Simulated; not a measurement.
## MnNF3 (Pm-3m): the cell at rest

Task: relax MnNF3 (Pm-3m) tightly.

Main program and level: unnamed code; DFT PBEsol, scalar-relativistic, plane waves, PAW; PAW set soft_1.

This is a report of a sequence of runs, with most program output left out.

In doubt: warnings of the run leave room for a lower electronic state (steps 3, 4, 5), so energies may not be the lowest and differences between runs may mislead.

### Step 1. The starting structure

Symmetry: Pm-3m, No. 221, cubic system. The conventional cell has a = 3.983 Å, b = 3.983 Å, c = 3.983 Å, α = 90.00°, β = 90.00°, γ = 90.00°. Mn has 6 F at 1.99 Å nearest. N has 12 F at 2.82 Å nearest. Nearest to F lie 2 Mn at 1.99 Å. Farther neighbours and most contacts between anions are not listed.

### Step 2. A magnetic order at the starting cell, 5 atoms

Phonons depend on the magnetic state, so simple orders are compared first, at the starting cell. This run starts ferromagnetic.

Input file input.yaml:

```yaml
crystal:
  lattice:
    - [3.98307, 0.0, 0.0]
    - [0.0, 3.98307, 0.0]
    - [0.0, 0.0, 3.98307]
  atoms:
    - { symbol: Mn, position: [0.5, 0.5, 0.5], spin: 4.0 }
    - { symbol: "N", position: [0.0, 0.0, 0.0], spin: 1.0 }
    - { symbol: F, position: [0.5, 0.5, 0.0] }
    - { symbol: F, position: [0.5, 0.0, 0.5] }
    - { symbol: F, position: [0.0, 0.5, 0.5] }
kpoints:
  mp_grid: { grid: [8, 8, 8] }
hamiltonian:
  xc: pbesol
  pseudopotentials: { kind: paw, paw: { folder: soft_1 }, xc_functional: pbe }
scf:
  occupations: { method: gaussian, width: 0.05 }
  max_iter: 100
output:
  forces: true
  stress: true
  eigenvalues: true
  populations: true
magnetization:
  spin_polarized: true
```

Launch:

```sh
$ dft run input.yaml --threads 4 --pin off --max-ram 10240MiB --backend cpu --events-out ev --progress --plain --runs-dir out
```

The job ended after 5.7 s (4 threads of Arm Neoverse V1, shared host; peak memory 0.44 GiB).

Numbers from this step:

* magnetization: 7.000 μB
* absolute magnetization: 7.067 μB
* site moments: 3.394, 2.639, 0.08276, 0.08276, 0.08276 μB
* pressure: -7.888 GPa
* volume per atom: 12.64 Å³
* gap on the k-mesh: 0 eV

The cell carries a net spin moment of 7.00 μB and an absolute one of 7.07 μB.

### Step 3. A magnetic order at the starting cell, 10 atoms

Phonons depend on the magnetic state, so simple orders are compared first, at the starting cell. This run starts antiferromagnetic, q = (0.5, 0.5, 0.5).

System of this step: MnNF3 (Pm-3m). It takes space group Pm-3m (No. 221, cubic). The conventional cell has a = 3.983 Å, b = 3.983 Å, c = 3.983 Å, α = 90.00°, β = 90.00°, γ = 90.00°. Mn has 6 F at 1.99 Å nearest. Nearest to N lie 12 F at 2.82 Å. Nearest to F lie 2 Mn at 1.99 Å. Farther neighbours and most contacts between anions are not listed.

input.yaml, the sections that differ from step 2:

```yaml
crystal:
  lattice:
    - [3.98307, 3.98307, 0.0]
    - [3.98307, 0.0, 3.98307]
    - [3.98307, 0.0, -3.98307]
  atoms:
    - { symbol: Mn, position: [0.5, 0.25, 0.75], spin: 4.0 }
    - { symbol: Mn, position: [0.5, 0.75, 0.25], spin: -4.0 }
    - { symbol: "N", position: [0.0, 0.0, 0.0], spin: 1.0 }
    - { symbol: "N", position: [0.0, 0.5, 0.5], spin: -1.0 }
    - { symbol: F, position: [0.5, 0.0, 0.0] }
    - { symbol: F, position: [0.5, 0.5, 0.5] }
    - { symbol: F, position: [0.0, 0.5, 0.0] }
    - { symbol: F, position: [0.0, 0.0, 0.5] }
    - { symbol: F, position: [0.5, 0.0, 0.5] }
    - { symbol: F, position: [0.5, 0.5, 0.0] }
# kpoints, hamiltonian, scf, output, magnetization: as in step 2
```

Wall time 12 s (4 threads); peak memory 0.61 GiB.

This step gave:

```
absolute magnetization : 13.08 μB
pressure               : -8.228 GPa
```

The cell carries a net spin moment of 0.00 μB and an absolute one of 13.08 μB, so the moments cancel.

### Step 4. A magnetic order at the starting cell, 10 atoms (run 2)

Phonons depend on the magnetic state, so simple orders are compared first, at the starting cell. This run starts antiferromagnetic, q = (0, 0, 0.5).

input.yaml, the sections that differ from step 3:

```yaml
crystal:
  lattice:
    - [3.98307, 0.0, 0.0]
    - [0.0, 3.98307, 0.0]
    - [0.0, 0.0, 7.96614]
  atoms:
    - { symbol: Mn, position: [0.5, 0.5, 0.25], spin: 4.0 }
    - { symbol: Mn, position: [0.5, 0.5, 0.75], spin: -4.0 }
    - { symbol: "N", position: [0.0, 0.0, 0.0], spin: 1.0 }
    - { symbol: "N", position: [0.0, 0.0, 0.5], spin: -1.0 }
    - { symbol: F, position: [0.5, 0.5, 0.0] }
    - { symbol: F, position: [0.5, 0.5, 0.5] }
    - { symbol: F, position: [0.5, 0.0, 0.25] }
    - { symbol: F, position: [0.5, 0.0, 0.75] }
    - { symbol: F, position: [0.0, 0.5, 0.25] }
    - { symbol: F, position: [0.0, 0.5, 0.75] }
kpoints:
  mp_grid: { grid: [8, 8, 4] }
# hamiltonian, scf, output, magnetization: as in step 3
```

It took 21 s on 4 threads; peak memory 0.69 GiB.

The cell carries a net spin moment of 0.00 μB and an absolute one of 13.72 μB, so the moments cancel.

### Step 5. A magnetic order at the starting cell, 10 atoms (run 3)

Phonons depend on the magnetic state, so simple orders are compared first, at the starting cell. This run starts antiferromagnetic, q = (0.5, 0.5, 0).

input.yaml, the sections that differ from step 4:

```yaml
crystal:
  lattice:
    - [0.0, 0.0, -3.98307]
    - [-3.98307, -3.98307, 0.0]
    - [-3.98307, 3.98307, 0.0]
  atoms:
    - { symbol: Mn, position: [0.5, 0.0, 0.5], spin: -4.0 }
    - { symbol: Mn, position: [0.5, 0.5, 0.0], spin: 4.0 }
    - { symbol: "N", position: [0.0, 0.5, 0.5], spin: -1.0 }
    - { symbol: "N", position: [0.0, 0.0, 0.0], spin: 1.0 }
    - { symbol: F, position: [0.0, 0.0, 0.5] }
    - { symbol: F, position: [0.0, 0.5, 0.0] }
    - { symbol: F, position: [0.5, 0.25, 0.25] }
    - { symbol: F, position: [0.5, 0.75, 0.75] }
    - { symbol: F, position: [0.5, 0.25, 0.75] }
    - { symbol: F, position: [0.5, 0.75, 0.25] }
kpoints:
  mp_grid: { grid: [8, 6, 6] }
# hamiltonian, scf, output, magnetization: as in step 4
```

The job ended after 29 s (4 threads; peak memory 0.97 GiB).

The cell carries a net spin moment of 0.00 μB and an absolute one of 13.37 μB, so the moments cancel.

### Step 6. The orders compared

An antiferromagnetic start is carried into the relaxation if it ends more than 3 meV per atom below the ferromagnetic start.

This step gave:

```yaml
start_carried_on: ferromagnetic
```

Orders, by row:

```tsv
starting order	atoms	energy from the first start (meV/atom)	largest moment (μB)	gap on mesh (eV)	net moment of the cell (μB)	order kept
ferromagnetic	5	0	3.39	0	7	yes
antiferromagnetic, q = (0.5, 0.5, 0.5)	10	76.5	3.18	0	0	yes
antiferromagnetic, q = (0, 0, 0.5)	10	17.9	3.34	0	0	yes
antiferromagnetic, q = (0.5, 0.5, 0)	10	44.2	3.27	0	0	yes
```

The start carried on is the ferromagnetic one.

### Step 7. A coarse first look

A quick single point on a coarse mesh tells whether the cell has a gap and how far it is from rest, which sets the k mesh and smearing that follow.

System of this step: MnNF3 (Pm-3m). The structure is cubic, space group Pm-3m (No. 221). Conventional cell: a = 3.983 Å, b = 3.983 Å, c = 3.983 Å, α = 90.00°, β = 90.00°, γ = 90.00°. Nearest to Mn lie 6 F at 1.99 Å. Nearest to N lie 12 F at 2.82 Å. F has 2 Mn at 1.99 Å nearest. Farther neighbours and most contacts between anions are not listed.

input.yaml, the sections that differ from step 5:

```yaml
crystal:
  lattice:
    - [3.98307, 0.0, 0.0]
    - [0.0, 3.98307, 0.0]
    - [0.0, 0.0, 3.98307]
  atoms:
    - { symbol: Mn, position: [0.5, 0.5, 0.5], spin: 4.0 }
    - { symbol: "N", position: [0.0, 0.0, 0.0], spin: 1.0 }
    - { symbol: F, position: [0.5, 0.5, 0.0] }
    - { symbol: F, position: [0.5, 0.0, 0.5] }
    - { symbol: F, position: [0.0, 0.5, 0.5] }
kpoints:
  mp_grid: { grid: [4, 4, 4] }
scf:
  occupations: { method: gaussian, width: 0.1 }
  lower_state_search: "off"
# hamiltonian, output, magnetization: as in step 5
```

The job ended after 1.4 s (4 threads; peak memory 0.32 GiB).

Numbers from this step:

* magnetization: 7 μB
* absolute magnetization: 7.061 μB
* site moments: 3.395, 2.637, 0.08422, 0.08422, 0.08422 μB
* pressure: -7.633 GPa

The coarse mesh shows no gap and a pressure of -7.6 GPa.

### Step 8. Bringing the structure to rest

The cell and atoms are relaxed, since residual forces and stress would shift the frequencies.

input.yaml, the sections that differ from step 7:

```yaml
crystal:
  lattice:
    - [3.98307, 0.0, 0.0]
    - [0.0, 3.98307, 0.0]
    - [0.0, 0.0, 3.98307]
  atoms:
    - { symbol: Mn, position: [0.5, 0.5, 0.5], spin: 3.73 }
    - { symbol: "N", position: [0.0, 0.0, 0.0], spin: 2.9 }
    - { symbol: F, position: [0.5, 0.5, 0.0] }
    - { symbol: F, position: [0.5, 0.0, 0.5] }
    - { symbol: F, position: [0.0, 0.5, 0.5] }
kpoints:
  mp_grid: { grid: [10, 10, 10] }
scf:
  occupations: { method: gaussian, width: 0.1 }
relax:
  adjacent_minimum: "off"
  f_tol: 0.005
  max_steps: 80
  cell: { stress_tol: 0.05 }
# hamiltonian, output, magnetization: as in step 7
```

Run time: 34 s. Hardware: 4 threads; peak memory 0.53 GiB.

The steps of the relaxation:

```tsv
step	energy less that of the first step (eV)	largest force component (eV/Å)	pressure (GPa)	volume (Å³)
1	0.0000	0.0000	-7.77	63.19
2	-0.1178	0.0000	-3.73	60.25
3	-0.1512	0.0000	0.77	57.78
4	-0.1506	0.0000	-0.05	58.19
5*	-0.1422	0.0000	-0.58	58.19
6	-0.1439	0.0000	0.00	57.89
7*	-0.1428	0.0000	-0.02	57.89
```

Relaxation steps marked * repeat the geometry before them on a plane-wave basis chosen anew for their cell, so energy and pressure can jump there.

The run keeps the 48 symmetry operations that it works with, so distortions that break them were not tested.

```tsv
conventional cell, symmetrised	before	after	change
a (Å)	3.983	3.869	-2.9 %
b (Å)	3.983	3.869	-2.9 %
c (Å)	3.983	3.869	-2.9 %
volume (Å³/atom)	12.64	11.58	-8.4 %
```

Final coordinates:

```
Mn N F
1.0
     3.86851    0.00000    0.00000
     0.00000    3.86851    0.00000
     0.00000    0.00000    3.86851
Mn N F
1 1 3
Direct
  0.50000 0.50000 0.50000
  0.00000 0.00000 0.00000
  0.50000 0.50000 0.00000
  0.50000 0.00000 0.50000
  0.00000 0.50000 0.50000
```

This step gave:

```
magnetization          : 1.0000 μB
absolute magnetization : 6.807 μB
site moments           : 3.307, -2.605, 0.01398, 0.01398, 0.01398 μB
pressure               : -0.01823 GPa
volume per atom        : 11.58 Å³
```

In this step the volume went from 12.64 to 11.58 Å³/atom.

### Step 9. Bringing the structure to rest

The relaxation is repeated from its end on the same settings, as a check that it has come to rest.

input.yaml, the sections that differ from step 8:

```yaml
crystal:
  lattice:
    - [3.8685114971, 0.0, 0.0]
    - [0.0, 3.8685114971, 0.0]
    - [0.0, 0.0, 3.8685114971]
  atoms:
    - { symbol: Mn, position: [0.5, 0.5, 0.5], spin: 3.64 }
    - { symbol: "N", position: [0.0, 0.0, 0.0], spin: -2.87 }
    - { symbol: F, position: [0.5, 0.5, 0.0] }
    - { symbol: F, position: [0.5, 0.0, 0.5] }
    - { symbol: F, position: [0.0, 0.5, 0.5] }
output:
  forces: true
  stress: true
  eigenvalues: true
  populations: true
  write_density: true
  write_potential: true
  elf: true
  volumetric_format: npy
# kpoints, hamiltonian, scf, magnetization, relax: as in step 8
```

Run time: 8.8 s. Hardware: 4 threads; peak memory 0.46 GiB.

Little changed from the start: no atom moved by 0.005 Å and no cell edge by 0.1 %.

Spin density in the ac plane at fractional y = 0.500, with atoms of Mn and F within 0.2 Å of it.

Ten even steps from '0' (-0.1 e/Å³) to '9' (7.1 e/Å³), each cell a mean:
```
00000000000000
00000000000000
00000000000000
00000000000000
00000122100000
00000258410000
00000279510000
00000134200000
00000000000000
00000000000000
00000000000000
00000000000000
00000000000000
```
Columns run along a (3.9 Å), rows up along c (3.9 Å). Atoms in or near the plane, at fractional coordinates: Mn at (0.50, 0.50), F at (0.50, 0.00), F at (0.00, 0.50).

ELF in the ac plane at fractional y = 0.500, with atoms of Mn and F within 0.2 Å of it. It is the smooth field of the valence electrons, not physical close to the nuclei.

Values, 13 rows by 14 columns, each cell a mean:
```
0.01 0.01 0.05 0.30 0.66 0.80 0.72 0.64 0.75 0.78 0.57 0.19 0.02 0.01
0.04 0.03 0.03 0.13 0.44 0.70 0.75 0.75 0.75 0.63 0.34 0.08 0.02 0.03
0.33 0.24 0.09 0.05 0.12 0.26 0.35 0.38 0.33 0.22 0.09 0.05 0.13 0.27
0.70 0.62 0.35 0.11 0.08 0.14 0.19 0.20 0.18 0.12 0.07 0.16 0.46 0.65
0.80 0.79 0.64 0.24 0.15 0.36 0.49 0.52 0.47 0.28 0.12 0.35 0.73 0.80
0.62 0.72 0.72 0.32 0.20 0.49 0.68 0.74 0.65 0.38 0.16 0.46 0.77 0.70
0.54 0.69 0.73 0.34 0.20 0.50 0.72 0.78 0.68 0.39 0.17 0.48 0.76 0.65
0.76 0.78 0.68 0.27 0.17 0.42 0.57 0.61 0.55 0.33 0.14 0.40 0.75 0.78
0.78 0.73 0.48 0.16 0.10 0.21 0.28 0.29 0.27 0.16 0.09 0.23 0.59 0.75
0.47 0.36 0.15 0.06 0.09 0.18 0.23 0.25 0.22 0.15 0.07 0.07 0.22 0.40
0.10 0.07 0.03 0.08 0.30 0.56 0.66 0.68 0.65 0.49 0.22 0.05 0.04 0.08
0.01 0.01 0.04 0.25 0.62 0.78 0.74 0.69 0.76 0.76 0.52 0.16 0.02 0.01
0.01 0.01 0.07 0.36 0.71 0.80 0.66 0.52 0.71 0.80 0.64 0.25 0.03 0.01
```
Columns run along a (3.9 Å), rows up along c (3.9 Å). Atoms in or near the plane, at fractional coordinates: Mn at (0.50, 0.50), F at (0.50, 0.00), F at (0.00, 0.50).

Valence density in the ac plane at fractional y = 0.500, with atoms of Mn and F within 0.2 Å of it. It is the smooth field of the valence electrons, not physical close to the nuclei.

Ten steps, logarithmic in the rise over the least value, from '0' (0 e/Å³) to '9' (26 e/Å³), each cell a mean:
```
00002577641000
00001355421000
00001122210000
22111233311112
65312467632235
87423689852357
87423799863357
65322578742246
33211344421123
11001122210001
00001234321000
00002467631000
00012578742000
```
Columns run along a (3.9 Å), rows up along c (3.9 Å). Atoms in or near the plane, at fractional coordinates: Mn at (0.50, 0.50), F at (0.50, 0.00), F at (0.00, 0.50).

In this step the volume went from 11.58 to 11.58 Å³/atom.

### Step 10. Tight relaxation

Phonons need a cell at rest on their own settings, so the relaxation is repeated with tight tolerances on forces and stress on the k mesh and occupations of the first response run.

input.yaml, the sections that differ from step 9:

```yaml
kpoints:
  mp_grid: { grid: [12, 12, 12] }
scf:
  occupations: { method: gaussian, width: 0.15 }
output:
  forces: true
  stress: true
  eigenvalues: true
  populations: true
relax:
  adjacent_minimum: "off"
  f_tol: 0.001
  max_steps: 60
  cell: { stress_tol: 0.01 }
# crystal, hamiltonian, magnetization: as in step 9
```

The job ended after 25 s (4 threads; peak memory 0.52 GiB; 96 s of CPU time).

Little changed from the start: no atom moved by 0.005 Å and no cell edge by 0.1 %.

Numbers from this step:

```
magnetization          : 1.000 μB
absolute magnetization : 6.809 μB
site moments           : 3.308, -2.605, 0.01362, 0.01362, 0.01362 μB
pressure               : -7.63e-4 GPa
```

The forces vanish by symmetry and the pressure is -0.001 GPa, within the tolerances set. The cell now holds 11.58 Å³/atom.

### Step 11. Summary of results

| Quantity | Value |
| --- | --- |
| space group after relaxation (within 0.01 Å) | Pm-3m |
| lattice constant a | 3.868 Å |
| lattice constant b | 3.868 Å |
| lattice constant c | 3.868 Å |
| volume per atom | 11.6 Å³ |

The forces vanish by symmetry and the pressure is -0.001 GPa, within the tolerances set. The cell now holds 11.58 Å³/atom. The relaxation keeps the symmetry of its start, so it says nothing on stability against lower symmetry. The magnetic state is the one that the run reached from its starting moments; a lower one was not ruled out. The PAW files were made for PBE and serve the other functionals too.

[Logs are printed without paths, hosts, clocks, repeated set-up lines and the standing remarks that a program may print on its own settings, such as how far it seeks lower states.]

[Hosts, paths, dates, database ids (printed as entryN), source tags and the programs' standing remarks are cut or masked in the printed files.]
